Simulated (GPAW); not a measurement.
**Al4C3 (R-3m): the C K absorption edge**

What does one-electron theory with a core hole give for the C K edge of Al4C3 (R-3m)?

Calculated with GPAW 26.7.0; X-ray absorption from dipole matrix elements to empty bands, plane-wave PAW LDA.

The database entry behind the starting cell is an old determination (1934), so it need not match the best structure at ambient conditions.

## 1. Set-up

The structure is trigonal, space group R-3m (No. 166). Conventional cell: a = 3.329 Å, b = 3.329 Å, c = 24.980 Å, α = 90.00°, β = 90.00°, γ = 120.00°. Nearest to Al lie 4 C at 1.90 to 2.17 Å. Nearest to Al lie 4 C at 1.94 to 2.22 Å. C has 6 Al at 2.17 Å nearest. Nearest to C lie 5 Al at 1.90 to 2.22 Å. Farther neighbours are not listed.

Coordinates:

```cif
data_structure
_symmetry_space_group_name_H-M 'R-3m:H'
_symmetry_Int_Tables_number 166
_cell_length_a 3.3290
_cell_length_b 3.3290
_cell_length_c 24.9800
_cell_angle_alpha 90.000
_cell_angle_beta 90.000
_cell_angle_gamma 120.000
_cell_volume 239.75
loop_
_atom_site_label
_atom_site_type_symbol
_atom_site_symmetry_multiplicity
_atom_site_Wyckoff_symbol
_atom_site_fract_x
_atom_site_fract_y
_atom_site_fract_z
_atom_site_occupancy
Al1 Al 6 c 0.00000 0.00000 0.70700 1
Al2 Al 6 c 0.00000 0.00000 0.87200 1
C1 C 3 a 0.00000 0.00000 0.00000 1
C2 C 6 c 0.00000 0.00000 0.78300 1
```

## 2. Ground state of the crystal

A plain self-consistent run shows whether there is a gap, which decides the set-up of the core-hole run.

scf.py reads:

```python
import numpy as np
from ase import Atoms
from ase.parallel import parprint, paropen
from gpaw import GPAW, PW, FermiDirac, Mixer, MixerDif, setup_paths
from gpaw.test import gen
setup_paths.insert(0, '.')
gen('C', name='nch1s', xcname='LDA', corehole=(1, 0, 0), write_xml=True)
from gpaw.mpi import world
world.barrier()

atoms = Atoms('Al4C3',
    cell=[[1.6645, 0.96099952, 8.32666667],
     [-1.6645, 0.96099952, 8.32666667],
     [0, -1.92199905, 8.32666667]],
    scaled_positions=[[0.707, 0.707, 0.707],
     [0.293, 0.293, 0.293],
     [0.872, 0.872, 0.872],
     [0.128, 0.128, 0.128],
     [0, 0, 0],
     [0.783, 0.783, 0.783],
     [0.217, 0.217, 0.217]],
    pbc=True)
atoms.calc = calc = GPAW(legacy_gpaw=True, mode=PW(430), xc='LDA', setups={4: 'nch1s'},
    kpts={'size': (9, 9, 9), 'gamma': True}, occupations=FermiDirac(0.05),
    charge=0, mixer=Mixer(0.1, 5, 50), maxiter=150,
    convergence={'density': 0.0001}, txt='scf.txt')
energy = atoms.get_potential_energy() + calc.get_reference_energy()
ef = calc.get_fermi_level()
out = dict(energy=energy, fermi=ef, forces=atoms.get_forces().tolist())
parprint(f'all-electron energy {energy:.4f} eV, Fermi level {ef:.4f} eV')
ev = np.array([[calc.get_eigenvalues(k, s) for k in range(len(calc.get_ibz_k_points()))] for s in range(calc.get_number_of_spins())])
out['homo'], out['lumo'], out['counts'] = ev[ev < ef].max(), ev[ev > ef].min(), sorted(set((ev < ef).sum((0, 2)).tolist()))
out['filled'] = (ev[:, 0] < ef).sum(1).tolist()
import json
with paropen('out.json', 'w') as f:
    json.dump(out, f)
```

Run with:

```console
OMP_NUM_THREADS=1 mpirun -n 4 gpaw python scf.py
```

Numbers of over 12 decimals in the logs are rounded to 6 here.

The log of the run:

```text
Input parameters:
  convergence: {density: 0.0001}
  kpts: {gamma: True,
         size: (9, 9, 9)}
  maxiter: 150
  mixer: {backend: pulay,
          beta: 0.1,
          method: separate,
          nmaxold: 5,
          weight: 50}
  mode: {ecut: 430.0,
         name: pw}
  occupations: {fixmagmom: False,
                name: fermi-dirac,
                width: 0.05}
  setups: {4: nch1s}

Initialize ...

[... PAW data sets ...]

Reference energy: -29370.092852  # eV

Spin-paired calculation

[... convergence settings ...]
Symmetries present (total): 4
  [... symmetry matrices ...]

729 k-points: 9 x 9 x 9 Monkhorst-Pack grid
205 k-points in the irreducible part of the Brillouin zone
       k-points in crystal coordinates                weights
   0:     0.00000000    0.00000000    0.00000000          1/729
   1:     0.00000000    0.00000000    0.11111111          2/729
   2:     0.00000000    0.00000000    0.22222222          2/729
   3:     0.00000000    0.00000000    0.33333333          2/729
   4:     0.00000000    0.00000000    0.44444444          2/729
   5:     0.11111111   -0.11111111    0.00000000          2/729
   6:     0.11111111   -0.11111111    0.11111111          4/729
   7:     0.11111111   -0.11111111    0.22222222          4/729
   8:     0.11111111   -0.11111111    0.33333333          4/729
   9:     0.11111111   -0.11111111    0.44444444          4/729
          ...
 204:     0.44444444    0.44444444    0.44444444          2/729

Wave functions: Plane wave expansion
  Cutoff energy: 430.000 eV
  Number of coefficients (min, max): 1603, 1642
  Pulay-stress correction: 0.000000 eV/Ang^3 (de/decut=0.000000)
  Using FFTW library
  Wavefunction extrapolation:
    Improved wavefunction reuse through dual PAW basis

Occupation numbers: Fermi-Dirac:
  width: 0.0500  # eV

Eigensolver
   Davidson(niter=2)

Densities:
  Coarse grid: 42*42*42 grid
  Fine grid: 84*84*84 grid
  Total Charge: 0.000000

Density mixing:
  Method: separate
  Backend: pulay
  Linear mixing parameter: 0.1
  old densities: 5
  Width of damping distribution: 1.1
  Damping of long wavelength oscillations: 50

[... Hamiltonian set-up ...]
Number of atoms: 7
Number of atomic orbitals: 28
Number of bands in calculation: 19
Number of valence electrons: 24
Bands to converge: occupied

... initialized

Initializing position-dependent things.

Density initialized from atomic densities
Creating initial wave functions:
  19 bands from LCAO basis set

       Al

       C

       Al

       Al

       C

       Al

       C

Atomic positions and initial magnetic moments

Positions:
   0 Al     0.000000   -0.000000   17.660860    ( 0.0000,  0.0000,  0.0000)
   1 Al    -0.000000   -0.000000    7.319140    ( 0.0000,  0.0000,  0.0000)
   2 Al     0.000000   -0.000000   21.782560    ( 0.0000,  0.0000,  0.0000)
   3 Al     0.000000   -0.000000    3.197440    ( 0.0000,  0.0000,  0.0000)
   4 C      0.000000    0.000000    0.000000    ( 0.0000,  0.0000,  0.0000)
   5 C      0.000000   -0.000000   19.559340    ( 0.0000,  0.0000,  0.0000)
   6 C      0.000000   -0.000000    5.420660    ( 0.0000,  0.0000,  0.0000)

Unit cell:
           periodic     x           y           z      points  spacing
  1. axis:    yes    1.664500    0.961000    8.326667    42     0.0682
  2. axis:    yes   -1.664500    0.961000    8.326667    42     0.0682
  3. axis:    yes    0.000000   -1.921999    8.326667    42     0.0682

  Lengths:   8.545610   8.545610   8.545610
  Angles:   22.463553  22.463553  22.463553

Effective grid spacing dv^(1/3) = 0.1026

iter:   1   -54.550448
iter:   2   -51.391610   -1.39  -0.51
iter:   3   -47.932135   -0.68  -0.62
iter:   4   -47.845514   -1.87  -1.07
iter:   5   -47.924254   -2.34  -1.26
iter:   6   -47.820377   -2.17  -1.45
iter:   7   -47.817034   -2.90  -2.08
iter:   8   -47.814493c  -4.78  -2.16
iter:   9   -47.811165c  -3.64  -2.27
iter:  10   -47.811191c  -4.80  -2.72
iter:  11   -47.811007c  -5.19  -2.87
iter:  12   -47.810996c  -6.07  -3.13
iter:  13   -47.810988c  -6.06  -3.23
iter:  14   -47.810987c  -6.58  -3.96
iter:  15   -47.810987c  -8.45c -4.10c

Converged after 15 iterations.

Dipole moment: (-0.000000, -0.000000, -0.000000) |e|*Ang

Energy contributions relative to reference atoms: (reference = -29370.092852)

Kinetic:        +51.045901
Potential:      -38.631346
External:        +0.000000
XC:             -60.198813
Entropy (-ST):   -0.000000
Local:           -0.026728
SIC:             +0.000000
--------------------------
Free energy:    -47.810987
Extrapolated:   -47.810987

Showing only first 2 kpts
 Kpt  Band  Eigenvalues  Occupancy
  0    10      6.98653    2.00000
  0    11      6.98653    2.00000
  0    12     10.26230    0.00000
  0    13     11.14758    0.00000

  1    10      6.71123    2.00000
  1    11      6.92523    2.00000
  1    12     10.78834    0.00000
  1    13     11.51698    0.00000

Fermi level: 7.75892

Gap: 1.542 eV
Transition (v -> c):
  (s=0, k=0, n=11, [0.00, 0.00, 0.00]) -> (s=0, k=19, n=12, [0.11, 0.11, -0.44])
Direct/indirect transitions are different
Direct gap: 2.235 eV
Transition at: (s=0, k=4, n=11, [0.00, 0.00, 0.44])

Forces in eV/Ang:
  0 Al    0.00000    0.00001   -0.60200
  1 Al    0.00000   -0.00001    0.60200
  2 Al    0.00000    0.00001   -0.61481
  3 Al    0.00000   -0.00001    0.61481
  4 C     0.00000    0.00000    0.00000
  5 C     0.00000    0.00001    0.15158
  6 C     0.00000   -0.00001   -0.15158
Scalar-relativistic atomic LDA calculation for C (Carbon, Z=6)
Core hole in 1s state (1s occupation: 2.0)
300 radial gridpoints.
|------------------------------------------------|
|------------------------------------------------|
[... the atom generator's iteration count ...]

Energy contributions:
-------------------------
Kinetic:      +37.233774
XC:            -4.729621
Potential:    -69.944456
-------------------------
Total:        -37.440303

state      eigenvalue         ekin         rmax
-----------------------------------------------
1s^2.0 :    -9.951671    15.733548        0.175
2s^2.0 :    -0.501207     1.649369        1.216
2p^2.0 :    -0.198967     1.233970        1.191
-----------------------------------------------
(units: Bohr and Hartree)

Generating PAW setup
Kinetic energy of the core from tauc = 31.481335
Cutoffs:
rc(s)=1.200
rc(p)=1.200
rc(d)=1.200
rc(vbar)=1.080
rc(comp)=1.200
rc(nct)=1.200

Kinetic energy of the core states: 31.467096
Charge: 0.0
Core electrons: 2.0
Valence electrons: 4.0
Pseudo-core charge: 0.032813
Shape function alpha=6.944
Pseudo-electron charge 4.032078
state    eigenvalue         norm
--------------------------------
2s(2) :    -0.501207     1.045313
*s    :     0.498793
2p(2) :    -0.198967     0.954320
*p    :     0.801033
*d    :     0.000000
--------------------------------

Diagonalizing with gridspacing h=0.050

state   all-electron     PAW
-------------------------------
2s:      -0.501207    -0.501829
2p:      -0.198967    -0.199729
*d:                    0.045938
*f:                    0.074849
-------------------------------
all-electron energy -29417.9038 eV, Fermi level 7.7589 eV
```

The job ended after 2.7 min (4 MPI ranks of Intel Xeon Platinum 8559C (Emerald Rapids), shared host; peak memory 0.34 GiB; 11 min of CPU time).

The mesh shows a gap of 1.54 eV, so the hole is first treated in a charged cell, without the excited electron.

## 3. Spectrum without a core hole, C atom 5

This cheap baseline ignores the attraction of the hole: it shows the absorber's empty states as they are in the ground state. The data set with a hole of occupation 0 only carries the core orbital.

The absorber has 6 Al at 2.17 Å (distorted octahedral, site symmetry -3m).

xas.py reads:

```python
import numpy as np
from ase import Atoms
from ase.parallel import parprint, paropen
from gpaw import GPAW, PW, FermiDirac, Mixer, MixerDif, setup_paths
from gpaw.test import gen
setup_paths.insert(0, '.')
gen('C', name='nch1s', xcname='LDA', corehole=(1, 0, 0), write_xml=True)
from gpaw.mpi import world
world.barrier()

atoms = Atoms('Al4C3',
    cell=[[1.6645, 0.96099952, 8.32666667],
     [-1.6645, 0.96099952, 8.32666667],
     [0, -1.92199905, 8.32666667]],
    scaled_positions=[[0.707, 0.707, 0.707],
     [0.293, 0.293, 0.293],
     [0.872, 0.872, 0.872],
     [0.128, 0.128, 0.128],
     [0, 0, 0],
     [0.783, 0.783, 0.783],
     [0.217, 0.217, 0.217]],
    pbc=True)
atoms.calc = calc = GPAW(legacy_gpaw=True, mode=PW(430), xc='LDA', setups={4: 'nch1s'},
    kpts={'size': (9, 9, 9), 'gamma': True}, occupations=FermiDirac(0.02),
    charge=0, mixer=Mixer(0.1, 5, 50), maxiter=150,
    convergence={'density': 0.0001}, txt='scf.txt')
energy = atoms.get_potential_energy() + calc.get_reference_energy()
ef = calc.get_fermi_level()
out = dict(energy=energy, fermi=ef, forces=atoms.get_forces().tolist())
parprint(f'all-electron energy {energy:.4f} eV, Fermi level {ef:.4f} eV')
ev = np.array([[calc.get_eigenvalues(k, s) for k in range(len(calc.get_ibz_k_points()))] for s in range(calc.get_number_of_spins())])
out['homo'], out['lumo'], out['counts'] = ev[ev < ef].max(), ev[ev > ef].min(), sorted(set((ev < ef).sum((0, 2)).tolist()))
out['filled'] = (ev[:, 0] < ef).sum(1).tolist()

from ase.units import Ha
from gpaw.xas import dipole_matrix_elements
nb = int(calc.get_number_of_electrons() / 2) + 51
top, nb = nb, nb + 8 + nb // 12
nscf = calc.fixed_density(kpts={'size': (6, 6, 6), 'gamma': True}, nbands=nb,
    convergence={'bands': top, 'eigenstates': 1e-5}, maxiter=60, txt='nscf.txt')
cell = atoms.cell.array
ops = [cell.T @ U.T @ np.linalg.inv(cell.T) for U in nscf.wfs.kd.symmetry.op_scc]
filled = [12]  # bands filled in the ground state, by spin
E = np.arange(-25, 34, 0.1)
fwhm = np.interp(E, [4, 25], [0.9, 3.5])
Y, X, zero, highest = 0, 0, 1e9, 1e9
for spin in range(nscf.get_number_of_spins()):
    wfs = nscf.wfs
    A = dipole_matrix_elements(wfs.setups[4])
    eps = np.zeros((wfs.kd.nibzkpts, nb))
    d = np.zeros((3, A.shape[1], wfs.kd.nibzkpts, nb), complex)
    for kpt in wfs.kpt_u:
        if kpt.s == spin and 4 in kpt.P_ani:
            eps[kpt.k] = kpt.eps_n * Ha
            d[:, :, kpt.k] = (kpt.weight * wfs.nspins / 2) ** 0.5 * np.inner(A, kpt.P_ani[4])
    world.sum(eps)
    world.sum(d)
    T = np.einsum('amkn,bmkn->abkn', d, d.conj()).real
    T = sum(np.einsum('ai,ijkn,bj->abkn', R, T, R) for R in ops) / len(ops)
    empty = np.ones_like(eps, bool) & (np.arange(nb) >= filled[spin])
    zero, highest = min(zero, eps[empty].min()), min(highest, eps[:, top - 1].min())
    lines = [(eps, T, empty)] if spin == 0 else lines + [(eps, T, empty)]
for eps, T, empty in lines:
    f = np.einsum('aakn->akn', T).reshape(3, -1)
    x = eps.ravel() - zero
    w = np.interp(x, E, fwhm) / 2.35482
    g = np.exp(-0.5 * ((E[:, None] - x) / w) ** 2) / (w * (2 * np.pi) ** 0.5)
    Y = Y + (f * empty.ravel()) @ g.T
    X = X + (f * ~empty.ravel()) @ g.T
out.update(E=E.round(2).tolist(), xas=Y.tolist(), xes=X.tolist(), zero=zero, valid=highest - zero, nk=len(eps), nb=nb)
for i in range(0, len(E), 10):
    parprint(f'{E[i]:7.2f}', *(f'{v:10.3e}' for v in Y[:, i]))
import json
with paropen('out.json', 'w') as f:
    json.dump(out, f)
```

Run with:

```console
OMP_NUM_THREADS=1 mpirun -n 4 gpaw python xas.py
```

The log of the run:

```text
Input parameters:
  convergence: {density: 0.0001}
  kpts: {gamma: True,
         size: (9, 9, 9)}
  maxiter: 150
  mixer: {backend: pulay,
          beta: 0.1,
          method: separate,
          nmaxold: 5,
          weight: 50}
  mode: {ecut: 430.0,
         name: pw}
  occupations: {fixmagmom: False,
                name: fermi-dirac,
                width: 0.02}
  setups: {4: nch1s}

Initialize ...

[...]
*p    :     0.801033
*d    :     0.000000
--------------------------------

Diagonalizing with gridspacing h=0.050

state   all-electron     PAW
-------------------------------
2s:      -0.501207    -0.501829
2p:      -0.198967    -0.199729
*d:                    0.045938
*f:                    0.074849
-------------------------------
all-electron energy -29417.9038 eV, Fermi level 7.5200 eV
[...]
32.00  9.561e-05  9.561e-05  1.220e-04
  33.00  8.355e-05  8.355e-05  1.166e-04
[key lines of the parts left out:]
Converged after 15 iterations.
Dipole moment: (-0.000000, -0.000000, -0.000000) |e|*Ang
Free energy:    -47.810987
Fermi level: 7.52000
```

Wall time 4.3 min (4 MPI ranks); peak memory 0.47 GiB.

The C K spectrum, C atom 5, no core hole (energy from the lowest empty level; intensity scaled to a mean of 1 over the first 20 eV; polarised curves are means over the symmetry-equivalent atoms):

```
E (eV)  isotropic  ε ⊥ c  ε ∥ c
  -2.0       0.00   0.00   0.00
  -1.5       0.00   0.00   0.00
  -1.0       0.00   0.00   0.00
  -0.5       0.00   0.00   0.00
   0.0       0.01   0.01   0.02
   0.5       0.10   0.08   0.13
   1.0       0.25   0.26   0.23
   1.5       0.25   0.22   0.32
   2.0       0.51   0.32   0.89
   2.5       0.92   0.78   1.20
   3.0       1.22   1.39   0.88
   3.5       1.22   1.34   0.99
   4.0       1.50   1.36   1.77
   4.5       1.50   1.15   2.21
   5.0       1.44   0.98   2.36
   5.5       1.83   1.51   2.46
   6.0       1.82   1.70   2.05
   6.5       1.55   1.67   1.30
   7.0       1.70   2.06   0.99
   7.5       1.87   2.27   1.07
   8.0       1.63   1.88   1.13
   8.5       1.35   1.53   1.00
   9.0       1.24   1.47   0.78
   9.5       1.22   1.47   0.72
  10.0       1.23   1.43   0.82
  10.5       1.13   1.24   0.90
  11.0       0.90   0.93   0.84
  11.5       0.66   0.65   0.68
  12.0       0.49   0.47   0.53
  12.5       0.40   0.37   0.46
  13.0       0.36   0.31   0.46
  13.5       0.36   0.28   0.52
  14.0       0.40   0.30   0.60
  14.5       0.47   0.36   0.69
  15.0       0.56   0.45   0.79
  15.5       0.65   0.54   0.87
  16.0       0.73   0.63   0.93
  16.5       0.81   0.73   0.96
  17.0       0.89   0.84   0.98
  17.5       0.99   0.98   1.01
  18.0       1.12   1.14   1.07
  18.5       1.25   1.30   1.15
  19.0       1.35   1.41   1.24
  19.5       1.38   1.43   1.29
  20.0       1.35   1.38   1.28
  20.5       1.25   1.28   1.18
  21.0       1.12   1.17   1.03
  21.5       0.99   1.06   0.86
  22.0       0.87   0.96   0.71
  22.5       0.77   0.85   0.61
  23.0       0.68   0.75   0.55
  23.5       0.62   0.67   0.52
  24.0       0.58   0.62   0.52
  24.5       0.56   0.59   0.52
  25.0       0.56   0.57   0.52
  25.5       0.55   0.56   0.52
  26.0       0.54   0.55   0.52
  26.5       0.53   0.53   0.51
  27.0       0.51   0.52   0.50
  27.5       0.50   0.51   0.49
  28.0       0.49   0.50   0.48
  28.5       0.48   0.48   0.48
  29.0       0.47   0.47   0.47
```

Main maxima below 24 eV (height): 4.2 eV (1.59), 5.7 eV (1.90), 7.5 eV (1.87) and 19.5 eV (1.38). A K edge sees empty p states on the absorber.

The same matrix elements for filled bands give the C K emission of C atom 5 (ground-state approximation; energy from the lowest empty level, largest value 1):

```
E (eV)  emission
-24.00      0.00
-23.25      0.00
-22.50      0.00
-21.75      0.00
-21.00      0.00
-20.25      0.00
-19.50      0.00
-18.75      0.00
-18.00      0.00
-17.25      0.00
-16.50      0.00
-15.75      0.00
-15.00      0.00
-14.25      0.00
-13.50      0.01
-12.75      0.01
-12.00      0.01
-11.25      0.01
-10.50      0.00
 -9.75      0.00
 -9.00      0.07
 -8.25      0.31
 -7.50      0.35
 -6.75      0.27
 -6.00      0.50
 -5.25      0.55
 -4.50      0.78
 -3.75      0.96
 -3.00      0.97
 -2.25      0.66
 -1.50      0.11
 -0.75      0.00
  0.00      0.00
  0.75      0.00
  1.50      0.00
  2.25      0.00
  3.00      0.00
```

Emission maxima: -7.8 eV (0.38), -5.6 eV (0.61), -4.0 eV (1.00) and -2.8 eV (0.97).

(Continued in part 2 of 4.)

[Banner, clock and machine lines of the logs are left out without a mark of their own.]

[Logs are printed without paths, hosts, clocks, repeated set-up lines and the standing remarks that a program may print on its own settings, such as how far it seeks lower states.]

[Hosts, paths, dates, database ids (printed as entryN), source tags and the programs' standing remarks are cut or masked in the printed files.]

[Lists of maxima count a maximum above −3 eV only where it reaches 4 % of the highest in the window and stands out from its surroundings by 2 % of it (1.5 % where it reaches 55 %); shoulders and weaker maxima are passed over, and of the rest the first, up to two pre-edge ones and the few strongest are named.]
